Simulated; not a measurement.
Entries from a set of simulations; values are calculated unless marked as measured.

## Gaps and forces of glassy CaAl2Si6O16 (175 atoms) up the ladder of functionals

The cell holds 175 atoms: 14 Al, 7 Ca, 112 O and 42 Si. Its edges and angles: a = 13.220 Å, b = 13.220 Å, c = 13.220 Å, α = 90.0°, β = 90.0°, γ = 90.0°. 175 atoms (14 Al, 7 Ca, 112 O, 42 Si) placed at random at 2.61 g/cm^3, melted at 4500 K for 20 ps at fixed volume with the Morse and Coulomb pair potential with partial charges (Pedone, Malavasi, Menziani, Cormack and Segre, J. Phys. Chem. B 110, 11780 (2006)). Quenched from 4500 K to 300 K at 20 K/ps and fixed volume, held 5 ps.

| Quantity | Value |
| --- | --- |
| method | Kohn-Sham DFT, PBE, PAW (set soft_2), plane waves (and 6 further levels or steps) |
| program | unnamed code |
| settings of one run | cutoff 420 eV, 1×1×1 k-mesh, Fermi-Dirac occupations, smearing width 0.05 eV, threads 6, repeats 1×1×1, PAW set soft 2 |
| cost | 8 runs, 6.7 min in all on 1 × NVIDIA H100 80GB HBM3 with 6 threads of AMD EPYC 7R13 (Zen 3), shared host (the runs of this entry) |
| notes | One k-point samples the zone, so gaps and level spacings can miss the band edges. Between filled and empty levels lie 3.20 eV (at Γ alone); a semilocal functional tends to put such gaps too low. In a disordered cell it changes from sample to sample, and tail or defect levels can set it. The pressure of 5.8 GPa is that of one thermal frame, in which the classical model’s bond lengths enter as well as the volume, without the kinetic term. |
| free energy per atom | -632.5374 eV/atom |
| pressure | 5.842 GPa |
| r.m.s. force component | 1.301 eV/Å |
| spacing of highest filled and lowest empty level | 3.196 eV |
| wall time of the 8 DFT runs | 6.7 min |

In order of size, the gap is 3.03 eV (LDA), 3.14 eV (PBEsol), 3.20 eV (PBE), 3.72 eV (r2SCAN), 4.82 eV (HSE06), 5.12 eV (B3LYP) and 5.58 eV (PBE0). Among the changes of functional, dispersion, potentials or spin set against this reference, functional PBE0 moves the forces most, by 164 meV/Å r.m.s. (13 %).

[Hosts, paths, dates, database ids (printed as entryN), source tags and the programs' standing remarks are cut or masked in the printed files.]
